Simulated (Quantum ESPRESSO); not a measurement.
**How the smearing moves the magnetism of EuSe**

Two starts of EuSe are run at each rung of the smearing.

Main program and level: Quantum ESPRESSO 7.5; PBE; plane waves with SSSP 1.3 efficiency PBE potentials, no spin-orbit coupling (settings of the first rung).

### 1. The starting structure

Symmetry: Fm-3m, No. 225, cubic system. Conventional cell: a = 6.191 Å, b = 6.191 Å, c = 6.191 Å, α = 90.00°, β = 90.00°, γ = 90.00°. Eu has 6 Se at 3.10 Å nearest. Nearest to Se lie 6 Eu at 3.10 Å. Farther neighbours and most contacts between anions are not listed.

The cell comes from the Crystallography Open Database.

### 2. Rung 1, start ferro +

Contents of pw.in:

```
&CONTROL
  calculation = 'scf'
  prefix = 'pwscf'
  outdir = './tmp'
  pseudo_dir = './pseudo'
  disk_io = 'nowf'
/
&SYSTEM
  ibrav = 0
  celldm(1) = 8
  nat = 2
  ntyp = 2
  ecutwfc = 50
  ecutrho = 400
  nbnd = 22
  occupations = 'smearing'
  smearing = 'fd'
  degauss = 0.02204959
  nspin = 2
  starting_magnetization(1) = 0.4118
  starting_magnetization(2) = 0
/
&ELECTRONS
  conv_thr = 4d-09
  electron_maxstep = 150
  mixing_beta = 0.3
/
ATOMIC_SPECIES
Eu    151.9640 Eu.paw.z_17.atompaw.wentzcovitch.v1.2.upf
Se     78.9710 Se_pbe_v1.uspp.F.UPF
CELL_PARAMETERS alat
   0.0000000000000    0.7312059023474    0.7312059023474
   0.7312059023474    0.0000000000000    0.7312059023474
   0.7312059023474    0.7312059023474    0.0000000000000
ATOMIC_POSITIONS crystal
Eu      0.0000000000    0.0000000000    0.0000000000
Se      0.5000000000    0.5000000000    0.5000000000
K_POINTS automatic
6 6 6 0 0 0
```

Started as:

```console
$ OMP_NUM_THREADS=1 mpirun -n 2 pw.x -nk 2 -in pw.in > pw.out
```

Output:

```text
Program PWSCF v.7.5 starts

     file Eu.paw.z_17.atompaw.wentzcovitch.v1.2.upf: wavefunction(s)  6S 0P 5D 0D 4F 0F renormalized
     Message from routine setup:
     using ibrav=0 with symmetry is DISCOURAGED, use correct ibrav instead

     K-points division:     npool     =       2
     Subspace diagonalization in iterative solution of the eigenvalue problem:

     bravais-lattice index     =            0
     lattice parameter (alat)  =       8.0000  a.u.
     unit-cell volume          =     400.3308 (a.u.)^3
     number of atoms/cell      =            2
     number of atomic types    =            2
     number of electrons       =        23.00
     number of Kohn-Sham states=           22
     kinetic-energy cutoff     =      50.0000  Ry
     charge density cutoff     =     400.0000  Ry
     scf convergence threshold =      4.0E-09
     mixing beta               =       0.3000
     number of iterations used =            8  plain     mixing
     Exchange-correlation= SLA  PW   PBE  PBE
                           (   1   4   3   4   0   0   0)

     celldm(1)=   8.000000  celldm(2)=   0.000000  celldm(3)=   0.000000
     celldm(4)=   0.000000  celldm(5)=   0.000000  celldm(6)=   0.000000

     crystal axes: (cart. coord. in units of alat)
               a(1) = (   0.000000   0.731206   0.731206 )
               a(2) = (   0.731206   0.000000   0.731206 )
               a(3) = (   0.731206   0.731206   0.000000 )

     reciprocal axes: (cart. coord. in units 2 pi/alat)
               b(1) = ( -0.683802  0.683802  0.683802 )
               b(2) = (  0.683802 -0.683802  0.683802 )
               b(3) = (  0.683802  0.683802 -0.683802 )

     PseudoPot. # 1 for Eu read from file:
     Eu.paw.z_17.atompaw.wentzcovitch.v1.2.upf
     Pseudo is Projector augmented-wave + core cor, Zval = 17.0

     PseudoPot. # 2 for Se read from file:
     Se_pbe_v1.uspp.F.UPF
     Pseudo is Ultrasoft + core correction, Zval =  6.0

     atomic species   valence    mass     pseudopotential
     Eu               17.00   151.96400     Eu( 1.00)
     Se                6.00    78.97100     Se( 1.00)

     Starting magnetic structure
     atomic species   magnetization
     Eu              0.412
     Se              0.000

     48 Sym. Ops., with inversion, found

   Cartesian axes

     site n.     atom                  positions (alat units)
         1        Eu     tau(   1) = (   0.0000000   0.0000000   0.0000000  )
         2        Se     tau(   2) = (   0.7312059   0.7312059   0.7312059  )

     number of k points=    16  Fermi-Dirac smearing, width (Ry)=  0.0220
                       cart. coord. in units 2pi/alat
        k(    1) = (   0.0000000   0.0000000   0.0000000), wk =   0.0046296
        k(    2) = (   0.1139670   0.1139670  -0.1139670), wk =   0.0370370
        k(    3) = (   0.2279340   0.2279340  -0.2279340), wk =   0.0370370
        k(    4) = (  -0.3419010  -0.3419010   0.3419010), wk =   0.0185185
        k(    5) = (   0.2279340   0.0000000  -0.0000000), wk =   0.0277778
        [... 11 further k-points ...]

     Dense  grid:    54097 G-vectors     FFT dimensions: (  54,  54,  54)

     Smooth grid:    19195 G-vectors     FFT dimensions: (  40,  40,  40)

     Generating pointlists ...
     new r_m :   0.3016 (alat units)  2.4130 (a.u.) for type    1
     new r_m :   0.3016 (alat units)  2.4130 (a.u.) for type    2

     Initial potential from superposition of free atoms

     starting charge      22.9952, renormalised to      23.0000
     Starting wfcs are   36 randomized atomic wfcs
     Checking if some PAW data can be deallocated...

     Self-consistent Calculation

     iteration #  1     ecut=    50.00 Ry     beta= 0.30
     Davidson diagonalization with overlap
     ethr =  1.00E-02,  avg # of iterations =  6.0

     total energy              =    -686.14101603 Ry
     estimated scf accuracy    <       0.67311053 Ry

     total magnetization       =     6.84 Bohr mag/cell
     absolute magnetization    =     7.01 Bohr mag/cell

     iteration #  2     ecut=    50.00 Ry     beta= 0.30
     Davidson diagonalization with overlap
     ethr =  2.93E-03,  avg # of iterations =  2.7

     total energy              =    -686.22643243 Ry
     estimated scf accuracy    <       0.60646035 Ry

     total magnetization       =     6.40 Bohr mag/cell
     absolute magnetization    =     6.50 Bohr mag/cell

     [... further iterations left out ...]

     iteration # 11     ecut=    50.00 Ry     beta= 0.30
     Davidson diagonalization with overlap
     ethr =  1.54E-09,  avg # of iterations =  3.2

     total energy              =    -686.45763940 Ry
     estimated scf accuracy    <       0.00000005 Ry

     total magnetization       =     6.85 Bohr mag/cell
     absolute magnetization    =     6.97 Bohr mag/cell

     iteration # 12     ecut=    50.00 Ry     beta= 0.30
     Davidson diagonalization with overlap
     ethr =  2.13E-10,  avg # of iterations =  5.8

     Magnetic moment per site  (integrated on atomic sphere of radius R)
     atom   1 (R=0.302)  charge= 14.7548  magn=  6.6804
     atom   2 (R=0.302)  charge=  5.2327  magn= -0.0572

     End of self-consistent calculation

     [... lines left out ...]
     the Fermi energy is     9.9509 ev

!    total energy              =    -686.45763944 Ry
     estimated scf accuracy    <          3.1E-09 Ry
     smearing contrib. (-TS)   =      -0.03317444 Ry
     internal energy E=F+TS    =    -686.42446500 Ry

     The total energy is F=E-TS. E is the sum of the following terms:
     one-electron contribution =     -94.34522346 Ry
     hartree contribution      =      62.18875128 Ry
     xc contribution           =     -51.02489061 Ry
     ewald contribution        =    -146.36657721 Ry
     one-center paw contrib.   =    -456.87652500 Ry

     total magnetization       =     6.85 Bohr mag/cell
     absolute magnetization    =     6.97 Bohr mag/cell

     convergence has been achieved in  12 iterations

=------------------------------------------------------------------------------=
   JOB DONE.
=------------------------------------------------------------------------------=
```

The job ended after 43 s (2 MPI ranks of Arm Neoverse V2, shared host; peak memory 0.66 GiB; 87 s of CPU time).

Spin moment in the atom's sphere by atom:

```tsv
atom	spin moment in the atom's sphere (μB)
Eu1	6.68
Se2	-0.06
```

Numbers from this step:

```
magnetization : 6.85 μB
final state   : ferromagnetic
```

### 3. Rung 1, start antiferro q=(0,0,1/2) +-

The wavevector q is in fractions of the reciprocal vectors of the crystal's primitive cell, as the cells of these inputs are built from it; moments change sign between cells as cos(2π q·R).

Contents of pw.in:

```
&CONTROL
  calculation = 'scf'
  prefix = 'pwscf'
  outdir = './tmp'
  pseudo_dir = './pseudo'
  disk_io = 'nowf'
/
&SYSTEM
  ibrav = 0
  celldm(1) = 8
  nat = 4
  ntyp = 3
  ecutwfc = 50
  ecutrho = 400
  nbnd = 32
  occupations = 'smearing'
  smearing = 'fd'
  degauss = 0.02204959
  nspin = 2
  starting_magnetization(1) = 0.4118
  starting_magnetization(2) = -0.4118
  starting_magnetization(3) = 0
/
&ELECTRONS
  conv_thr = 8d-09
  electron_maxstep = 150
  mixing_beta = 0.3
/
ATOMIC_SPECIES
Eu1   151.9640 Eu.paw.z_17.atompaw.wentzcovitch.v1.2.upf
Eu2   151.9640 Eu.paw.z_17.atompaw.wentzcovitch.v1.2.upf
Se     78.9710 Se_pbe_v1.uspp.F.UPF
CELL_PARAMETERS alat
   0.0000000000000    0.7312059023474    0.7312059023474
   0.7312059023474    0.0000000000000    0.7312059023474
   1.4624118046948    1.4624118046948    0.0000000000000
ATOMIC_POSITIONS crystal
Eu1     0.0000000000    0.0000000000    0.0000000000
Eu2     0.0000000000    0.0000000000    0.5000000000
Se      0.5000000000    0.5000000000    0.2500000000
Se      0.5000000000    0.5000000000    0.7500000000
K_POINTS automatic
6 6 3 0 0 0
```

Output:

```text
     [... lines left out ...]
Program PWSCF v.7.5 starts
     [... lines left out ...]
     number of atoms/cell      =            4
     [... lines left out ...]
     number of electrons       =        46.00
     number of Kohn-Sham states=           32
     kinetic-energy cutoff     =      50.0000  Ry
     charge density cutoff     =     400.0000  Ry
     scf convergence threshold =      8.0E-09
     [... lines left out ...]
     12 Sym. Ops., with inversion, found
     [... lines left out ...]
     number of k points=    16  Fermi-Dirac smearing, width (Ry)=  0.0220
     [... lines left out ...]
     iteration # 20     ecut=    50.00 Ry     beta= 0.30
     [... lines left out ...]
     Magnetic moment per site  (integrated on atomic sphere of radius R)
     atom   1 (R=0.302)  charge= 14.7538  magn=  6.6655
     atom   2 (R=0.302)  charge= 14.7538  magn= -6.6654
     atom   3 (R=0.302)  charge=  5.2320  magn= -0.0000
     atom   4 (R=0.302)  charge=  5.2320  magn= -0.0000
     [... lines left out ...]
     the Fermi energy is     9.9405 ev
!    total energy              =   -1372.91432768 Ry
     estimated scf accuracy    <          3.0E-09 Ry
     smearing contrib. (-TS)   =      -0.06859089 Ry
     [... lines left out ...]
     total magnetization       =     0.00 Bohr mag/cell
     absolute magnetization    =    13.76 Bohr mag/cell
     convergence has been achieved in  20 iterations
```

It took 4.2 min on 2 MPI ranks; peak memory 1.3 GiB; 8.3 min of CPU time.

Spin moment in the atom's sphere by atom:

```tsv
atom	spin moment in the atom's sphere (μB)
Eu1	6.67
Eu2	-6.67
Se3	0.00
Se4	0.00
```

Numbers from this step:

```
magnetization : 0 μB
final state   : antiferromagnetic
```

### 4. Rung 2, start ferro +

Contents of pw.in:

```
&CONTROL
  calculation = 'scf'
  prefix = 'pwscf'
  outdir = './tmp'
  pseudo_dir = './pseudo'
  disk_io = 'nowf'
/
&SYSTEM
  ibrav = 0
  celldm(1) = 8
  nat = 2
  ntyp = 2
  ecutwfc = 50
  ecutrho = 400
  nbnd = 22
  occupations = 'smearing'
  smearing = 'fd'
  degauss = 0.00734986
  nspin = 2
  starting_magnetization(1) = 0.4118
  starting_magnetization(2) = 0
/
&ELECTRONS
  conv_thr = 4d-09
  electron_maxstep = 150
  mixing_beta = 0.3
/
ATOMIC_SPECIES
Eu    151.9640 Eu.paw.z_17.atompaw.wentzcovitch.v1.2.upf
Se     78.9710 Se_pbe_v1.uspp.F.UPF
CELL_PARAMETERS alat
   0.0000000000000    0.7312059023474    0.7312059023474
   0.7312059023474    0.0000000000000    0.7312059023474
   0.7312059023474    0.7312059023474    0.0000000000000
ATOMIC_POSITIONS crystal
Eu      0.0000000000    0.0000000000    0.0000000000
Se      0.5000000000    0.5000000000    0.5000000000
K_POINTS automatic
6 6 6 0 0 0
```

Output:

```text
     [... lines left out ...]
Program PWSCF v.7.5 starts
     [... lines left out ...]
     number of atoms/cell      =            2
     [... lines left out ...]
     number of electrons       =        23.00
     number of Kohn-Sham states=           22
     kinetic-energy cutoff     =      50.0000  Ry
     charge density cutoff     =     400.0000  Ry
     scf convergence threshold =      4.0E-09
     [... lines left out ...]
     48 Sym. Ops., with inversion, found
     [... lines left out ...]
     number of k points=    16  Fermi-Dirac smearing, width (Ry)=  0.0073
     [... lines left out ...]
     iteration # 17     ecut=    50.00 Ry     beta= 0.30
     [... lines left out ...]
     Magnetic moment per site  (integrated on atomic sphere of radius R)
     atom   1 (R=0.302)  charge= 14.7842  magn=  6.7575
     atom   2 (R=0.302)  charge=  5.2361  magn= -0.0618
     [... lines left out ...]
     the Fermi energy is     9.8603 ev
!    total energy              =    -686.44245772 Ry
     estimated scf accuracy    <          7.7E-10 Ry
     smearing contrib. (-TS)   =      -0.00378435 Ry
     [... lines left out ...]
     total magnetization       =     6.96 Bohr mag/cell
     absolute magnetization    =     7.09 Bohr mag/cell
     convergence has been achieved in  17 iterations
```

Wall time 59 s (2 MPI ranks); peak memory 0.66 GiB; 2 min of CPU time.

Numbers from this step:

| Quantity | Value |
| --- | --- |
| magnetization | 6.957 μB |
| final state | ferromagnetic |
| largest moment | 6.758 μB |

### 5. Rung 2, start antiferro q=(0,0,1/2) +-

Contents of pw.in:

```
&CONTROL
  calculation = 'scf'
  prefix = 'pwscf'
  outdir = './tmp'
  pseudo_dir = './pseudo'
  disk_io = 'nowf'
/
&SYSTEM
  ibrav = 0
  celldm(1) = 8
  nat = 4
  ntyp = 3
  ecutwfc = 50
  ecutrho = 400
  nbnd = 32
  occupations = 'smearing'
  smearing = 'fd'
  degauss = 0.00734986
  nspin = 2
  starting_magnetization(1) = 0.4118
  starting_magnetization(2) = -0.4118
  starting_magnetization(3) = 0
/
&ELECTRONS
  conv_thr = 8d-09
  electron_maxstep = 150
  mixing_beta = 0.3
/
ATOMIC_SPECIES
Eu1   151.9640 Eu.paw.z_17.atompaw.wentzcovitch.v1.2.upf
Eu2   151.9640 Eu.paw.z_17.atompaw.wentzcovitch.v1.2.upf
Se     78.9710 Se_pbe_v1.uspp.F.UPF
CELL_PARAMETERS alat
   0.0000000000000    0.7312059023474    0.7312059023474
   0.7312059023474    0.0000000000000    0.7312059023474
   1.4624118046948    1.4624118046948    0.0000000000000
ATOMIC_POSITIONS crystal
Eu1     0.0000000000    0.0000000000    0.0000000000
Eu2     0.0000000000    0.0000000000    0.5000000000
Se      0.5000000000    0.5000000000    0.2500000000
Se      0.5000000000    0.5000000000    0.7500000000
K_POINTS automatic
6 6 3 0 0 0
```

Output:

```text
     [... lines left out ...]
Program PWSCF v.7.5 starts
     [... lines left out ...]
     number of atoms/cell      =            4
     [... lines left out ...]
     number of electrons       =        46.00
     number of Kohn-Sham states=           32
     kinetic-energy cutoff     =      50.0000  Ry
     charge density cutoff     =     400.0000  Ry
     scf convergence threshold =      8.0E-09
     [... lines left out ...]
     12 Sym. Ops., with inversion, found
     [... lines left out ...]
     number of k points=    16  Fermi-Dirac smearing, width (Ry)=  0.0073
     [... lines left out ...]
     iteration # 18     ecut=    50.00 Ry     beta= 0.30
     [... lines left out ...]
     Magnetic moment per site  (integrated on atomic sphere of radius R)
     atom   1 (R=0.302)  charge= 14.7840  magn=  6.7331
     atom   2 (R=0.302)  charge= 14.7839  magn= -6.7330
     atom   3 (R=0.302)  charge=  5.2355  magn= -0.0000
     atom   4 (R=0.302)  charge=  5.2355  magn= -0.0000
     [... lines left out ...]
     the Fermi energy is     9.8593 ev
!    total energy              =   -1372.88200601 Ry
     estimated scf accuracy    <          6.7E-09 Ry
     smearing contrib. (-TS)   =      -0.00884675 Ry
     [... lines left out ...]
     total magnetization       =     0.00 Bohr mag/cell
     absolute magnetization    =    13.91 Bohr mag/cell
     convergence has been achieved in  18 iterations
```

Wall time 4.2 min (2 MPI ranks); peak memory 1.3 GiB.

Read from the output:

| Item | Value |
| --- | --- |
| magnetization | 0 μB |
| final state | antiferromagnetic |
| largest moment | 6.733 μB |

### 6. Rung 3, start ferro +

Contents of pw.in:

```
&CONTROL
  calculation = 'scf'
  prefix = 'pwscf'
  outdir = './tmp'
  pseudo_dir = './pseudo'
  disk_io = 'nowf'
/
&SYSTEM
  ibrav = 0
  celldm(1) = 8
  nat = 2
  ntyp = 2
  ecutwfc = 50
  ecutrho = 400
  nbnd = 22
  occupations = 'smearing'
  smearing = 'fd'
  degauss = 0.00183747
  nspin = 2
  starting_magnetization(1) = 0.4118
  starting_magnetization(2) = 0
/
&ELECTRONS
  conv_thr = 4d-09
  electron_maxstep = 150
  mixing_beta = 0.3
/
ATOMIC_SPECIES
Eu    151.9640 Eu.paw.z_17.atompaw.wentzcovitch.v1.2.upf
Se     78.9710 Se_pbe_v1.uspp.F.UPF
CELL_PARAMETERS alat
   0.0000000000000    0.7312059023474    0.7312059023474
   0.7312059023474    0.0000000000000    0.7312059023474
   0.7312059023474    0.7312059023474    0.0000000000000
ATOMIC_POSITIONS crystal
Eu      0.0000000000    0.0000000000    0.0000000000
Se      0.5000000000    0.5000000000    0.5000000000
K_POINTS automatic
6 6 6 0 0 0
```

Output:

```text
     [... lines left out ...]
Program PWSCF v.7.5 starts
     [... lines left out ...]
     number of atoms/cell      =            2
     [... lines left out ...]
     number of electrons       =        23.00
     number of Kohn-Sham states=           22
     kinetic-energy cutoff     =      50.0000  Ry
     charge density cutoff     =     400.0000  Ry
     scf convergence threshold =      4.0E-09
     [... lines left out ...]
     48 Sym. Ops., with inversion, found
     [... lines left out ...]
     number of k points=    16  Fermi-Dirac smearing, width (Ry)=  0.0018
     [... lines left out ...]
     iteration # 17     ecut=    50.00 Ry     beta= 0.30
     [... lines left out ...]
     Magnetic moment per site  (integrated on atomic sphere of radius R)
     atom   1 (R=0.302)  charge= 14.7892  magn=  6.7703
     atom   2 (R=0.302)  charge=  5.2359  magn= -0.0650
     [... lines left out ...]
     the Fermi energy is     9.6980 ev
!    total energy              =    -686.44081362 Ry
     estimated scf accuracy    <          3.5E-10 Ry
     smearing contrib. (-TS)   =      -0.00021276 Ry
     [... lines left out ...]
     total magnetization       =     6.98 Bohr mag/cell
     absolute magnetization    =     7.11 Bohr mag/cell
     convergence has been achieved in  17 iterations
```

It took 61 s on 2 MPI ranks; peak memory 0.66 GiB; 2 min of CPU time.

This step gave:

| Quantity | Value |
| --- | --- |
| magnetization | 6.975 μB |
| final state | ferromagnetic |
| largest moment | 6.770 μB |

### 7. Rung 3, start antiferro q=(0,0,1/2) +-

Contents of pw.in:

```
&CONTROL
  calculation = 'scf'
  prefix = 'pwscf'
  outdir = './tmp'
  pseudo_dir = './pseudo'
  disk_io = 'nowf'
/
&SYSTEM
  ibrav = 0
  celldm(1) = 8
  nat = 4
  ntyp = 3
  ecutwfc = 50
  ecutrho = 400
  nbnd = 32
  occupations = 'smearing'
  smearing = 'fd'
  degauss = 0.00183747
  nspin = 2
  starting_magnetization(1) = 0.4118
  starting_magnetization(2) = -0.4118
  starting_magnetization(3) = 0
/
&ELECTRONS
  conv_thr = 8d-09
  electron_maxstep = 150
  mixing_beta = 0.3
/
ATOMIC_SPECIES
Eu1   151.9640 Eu.paw.z_17.atompaw.wentzcovitch.v1.2.upf
Eu2   151.9640 Eu.paw.z_17.atompaw.wentzcovitch.v1.2.upf
Se     78.9710 Se_pbe_v1.uspp.F.UPF
CELL_PARAMETERS alat
   0.0000000000000    0.7312059023474    0.7312059023474
   0.7312059023474    0.0000000000000    0.7312059023474
   1.4624118046948    1.4624118046948    0.0000000000000
ATOMIC_POSITIONS crystal
Eu1     0.0000000000    0.0000000000    0.0000000000
Eu2     0.0000000000    0.0000000000    0.5000000000
Se      0.5000000000    0.5000000000    0.2500000000
Se      0.5000000000    0.5000000000    0.7500000000
K_POINTS automatic
6 6 3 0 0 0
```

Output:

```text
     [... lines left out ...]
Program PWSCF v.7.5 starts
     [... lines left out ...]
     number of atoms/cell      =            4
     [... lines left out ...]
     number of electrons       =        46.00
     number of Kohn-Sham states=           32
     kinetic-energy cutoff     =      50.0000  Ry
     charge density cutoff     =     400.0000  Ry
     scf convergence threshold =      8.0E-09
     [... lines left out ...]
     12 Sym. Ops., with inversion, found
     [... lines left out ...]
     number of k points=    16  Fermi-Dirac smearing, width (Ry)=  0.0018
     [... lines left out ...]
     iteration # 20     ecut=    50.00 Ry     beta= 0.30
     [... lines left out ...]
     Magnetic moment per site  (integrated on atomic sphere of radius R)
     atom   1 (R=0.302)  charge= 14.7904  magn=  6.7471
     atom   2 (R=0.302)  charge= 14.7904  magn= -6.7471
     atom   3 (R=0.302)  charge=  5.2362  magn= -0.0000
     atom   4 (R=0.302)  charge=  5.2362  magn= -0.0000
     [... lines left out ...]
     the Fermi energy is     9.6973 ev
!    total energy              =   -1372.87736886 Ry
     estimated scf accuracy    <          1.1E-09 Ry
     smearing contrib. (-TS)   =      -0.00080015 Ry
     [... lines left out ...]
     total magnetization       =     0.00 Bohr mag/cell
     absolute magnetization    =    13.94 Bohr mag/cell
     convergence has been achieved in  20 iterations
```

Elapsed: 3.8 min, on 2 MPI ranks; peak memory 1.3 GiB; 7.5 min of CPU time.

This step gave:

* magnetization: 0 μB
* final state: antiferromagnetic
* largest moment: 6.747 μB

[end of part 1 of 2]

[Logs and program files are shortened in this print: banners, set-up blocks, solver, clock and traceback lines can be left out without a mark of their own.]

[Logs are printed without paths, hosts, clocks, repeated set-up lines and the standing remarks that a program may print on its own settings, such as how far it seeks lower states.]

[Hosts, paths, dates, database ids (printed as entryN), source tags and the programs' standing remarks are cut or masked in the printed files.]

[Where a cell is said to come from a database of computed structures, the database is the Materials Project.]
